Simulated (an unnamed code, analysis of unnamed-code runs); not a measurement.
# Reproducing a measured local vibrational mode: Li vacancy with H in LiTaO3, part 2 of 2

Aim: the local vibrational mode of the Li vacancy with H in LiTaO3, to be set beside the measurement. Set-up: LDA, 80-site cell, LDA lattice, 420 eV, k: the single point 1/4 1/4 1/4. The model is a cell of 80 host atoms with 1 Li taken out and 1 H put in. The frequencies come from force constants among the defect atom and its neighbours, with the masses of the isotopes named. A local or semilocal functional is the cheapest first rung.

unnamed code; LDA, 80-site cell, LDA lattice, 420 eV, k: the single point 1/4 1/4 1/4.

So far: The starting structure; Relaxation, charge 0.

## Step 2: Relaxation, charge 0 (continued)

Level of this step: plane-wave PAW DFT, LDA; relaxation of all atoms of a defect supercell (unnamed code).

Step by step:

```csv
step,energy less that of the first step (eV),largest force component (eV/Å)
1,0.0000,3.7518
2,-0.9382,0.8472
3,-1.0257,0.5036
4,-1.0626,0.3416
5,-1.0816,0.1063
6,-1.0751,0.1247
7,-1.0855,0.0803
8,-1.0873,0.0248
9,-1.0876,0.0090
```

Relaxation step 6 was tried and not accepted.

The atoms that moved most (Å, from the sites as typed, ahead of the random displacement, the mean shift of all atoms taken out):

```csv
atom,dx,dy,dz,length
H80,0.132,0.104,0.228,0.283
Ta13,0.060,-0.113,0.066,0.144
O37,0.069,0.079,0.008,0.105
Li62,-0.012,0.002,0.091,0.092
Li1,-0.015,-0.083,0.010,0.085
O68,0.027,0.024,-0.065,0.074
O35,0.056,0.040,0.028,0.074
Ta34,-0.038,0.023,-0.051,0.067
```

Neighbours of the ideal centre at the end:

```csv
atom,distance (Å)
H80,0.993
O37,1.886
O56,2.065
O65,2.092
O60,2.264
O39,2.274
O68,2.310
Ta3,2.888
```

Neighbours of the added atoms: H80: O37 0.99, O56 2.38, O65 2.48 Å.

Read from the output:

| Property | Result |
| --- | --- |
| free energy | -184714.0301 eV |

The relaxation ends 14 meV an atom lower than the displaced start, with a largest force component of 0.0090 eV/Å.

## Step 3: Local vibrational modes

A local mode lives on the defect and the atoms next to it, so only the sites listed in the input are displaced, which costs far fewer SCF runs than the whole cell would.

This step: plane-wave PAW DFT, LDA; finite-displacement force constants among the atoms nearest to a defect, the others at rest.

File modes/input.yaml:

```yaml
crystal:
  lattice:
    - [5.07347772, 2.92917369, 9.10575844]
    - [-5.07347772, 2.92917369, 9.10575844]
    - [0.0, -5.85834748, 9.10575841]
  atoms:
    - { symbol: Li, position: [0.35222744, 0.35552814, 0.368021876] }
    - { symbol: Li, position: [0.112106604, 0.106630538, 0.104212519] }
    - { symbol: Ta, position: [0.500314004, 0.500733419, 0.501373417] }
[... 30 atom lines left out ...]
    - { symbol: Ta, position: [0.245857534, 0.753774389, 0.745865575] }
[... 2 atom lines left out ...]
    - { symbol: O, position: [0.45484284, 0.636139877, 0.806003463] }
[... 1 atom line left out ...]
    - { symbol: O, position: [0.381542508, 0.695825292, 0.563507046] }
[... 14 atom lines left out ...]
    - { symbol: Ta, position: [0.746844679, 0.254481842, 0.747917948] }
    - { symbol: O, position: [0.63701046, 0.315838968, 0.944136997] }
    - { symbol: O, position: [0.817525824, 0.438383372, 0.643111512] }
[... 3 atom lines left out ...]
    - { symbol: O, position: [0.561080184, 0.383409072, 0.695819949] }
[... 3 atom lines left out ...]
    - { symbol: Ta, position: [0.746757956, 0.746723254, 0.256109494] }
    - { symbol: O, position: [0.639957148, 0.820447727, 0.437986862] }
[... 2 atom lines left out ...]
    - { symbol: O, position: [0.694924708, 0.561254123, 0.382805636] }
[... 11 atom lines left out ...]
    - { symbol: H, position: [0.55260442, 0.626231433, 0.710076876] }
basis:
  ecutwfc: 420
  xc_grid: 2
hamiltonian:
  xc: lda
kpoints:
  mp_grid: { grid: [1, 1, 1], shift: [0.25, 0.25, 0.25] }
scf:
  occupations: { method: fermi_dirac, width: 0.01 }
  max_iter: 120
output: {}
checkpoint:
  read: "../relax.run"
phonons:
  supercell: [1, 1, 1]
  displaced_sites: [12, 36, 55, 64, 79]
```

The run is started by

```
dft run input.yaml --threads 2 --pin off --max-ram 4710MiB --backend cpu --events-out ev --progress --plain --runs-dir out
```

Numbers of over 12 decimals in the logs are rounded to 6 here.

Output:

```text
[...]
Crystal: 80 atoms, lattice volume = 811.929 Å³
Basis set: ecut = 420 eV, 15781 PW (Γ), exchange–correlation on 150×150×150 points (8 copies of the dense FFT grid, shifted against one another)
Bands: 351, of which v1, the nominal top of the filled ones, is band 271 counted from 1 (270 counted from 0)
Symmetry: 1 space group operations
k-points: 1
[...]
Stability of the state it starts from, as read at its close in the unpolarized treatment: not read negative (Ritz values of 1 − χ₀K, real part plus size of imaginary part, from 1.2 to 1.4, by its mixing steps under no symmetry)
[...]
iter 1 solved again at ethr=1.37e-12 eV; its pass at ethr=3.10e-3 eV (dr2=7.45e-9 eV) is discarded
[...]
SCF iter   5: F=-184714.030074 eV  HF=-184714.030074 eV  |F-HF|=5.82e-11  |Δ(HF+E_count)|=    0.00e0  Δρ=3.78e-8  dr2=9.45e-12  ethr=1.00e-12  ⟨swp⟩=4.0  Hψ=962  notcnv=0
[...]
symmetry images taken by strict's conditions (phonons.symmetry_images: auto; settled by no image being taken that strict refuses)
  force constants formed among 5 of 80 sites (Ta 12, O 36, O 55, O 64, H 79); the other 75 at rest. The modes move the named sites alone.
  the frequencies, the zero-point energy and the sums are of the block with the acoustic sum rule laid on its rows. Row sums over every site: 1.4e-4 eV/Å² at the most
  transpose residual: 4.5e-4 eV/Å²
  largest component of a force at the reference: 8.1e-3 eV/Å on a named site, 9.0e-3 eV/Å on a site at rest
  frequencies among the named sites at Γ of the cell (cm⁻¹): 190.77 217.12 226.82 247.23 293.40 300.74 348.81 375.20 380.41 524.17 535.11 728.63 733.76 923.16 3469.31
  unstable modes among the named sites: 0
  frequencies as built, with no sum rule (cm⁻¹): 190.77 217.12 226.82 247.23 293.40 300.74 348.81 375.20 380.41 524.16 535.10 728.63 733.76 923.14 3469.30
  zero-point energy: 0.588592 eV/cell   skipped modes (ω ≤ 0): 0
  not written: the harmonic force-constant file, the file of eigenvectors (these modes' are written with the force constants), the density of states and the dispersion, which are of every site
[key lines of the parts left out:]
SCF converged after 5 iterations
Free energy (F): -184714.030074 eV
Fermi energy:    9.757951 eV
```

The job ended after 16 min (2 threads of Arm Neoverse V1, shared host; peak memory 1.8 GiB; 31 min of CPU time).

Numbers from this step:

```
free energy : -184714.0301 eV
```

The modes with the largest weight on the probed atoms (the light atom of a pair), for the masses of each isotope. Modes of the displaced atoms (local only where they lie over the host's phonons):

```csv
isotopes,mode (cm⁻¹),share of the defect atoms
H,3470,0.942
H,923.2,0.911
H,535.1,0.553
D,2525,0.888
D,692.6,0.633
D,413.8,0.542
```

## Step 4: Results

| Property | Result |
| --- | --- |
| distance from the defect atom to its nearest neighbour | 0.987 Å |
| O-H stretch, 1H | 3470 cm⁻¹ |
| time of the whole chain | 21 min on 2 threads |

In words: O-H stretch, 1H: computed 3470 cm⁻¹, measured 3475 cm⁻¹; 5 cm⁻¹ (0 %) below the measurement. The computed value is harmonic, while the measured line is the anharmonic fundamental, which for X–H stretches usually lies a few per cent lower. Only the named neighbours move, so modes near the host's band are approximate.

[Logs are printed without paths, hosts, clocks, repeated set-up lines and the standing remarks that a program may print on its own settings, such as how far it seeks lower states.]

[Hosts, paths, dates, database ids (printed as entryN), source tags and the programs' standing remarks are cut or masked in the printed files.]

[For some hosts the program warned that the k-mesh of the response run may be too coarse for force constants and the static dielectric constant; such warnings are not shown here.]
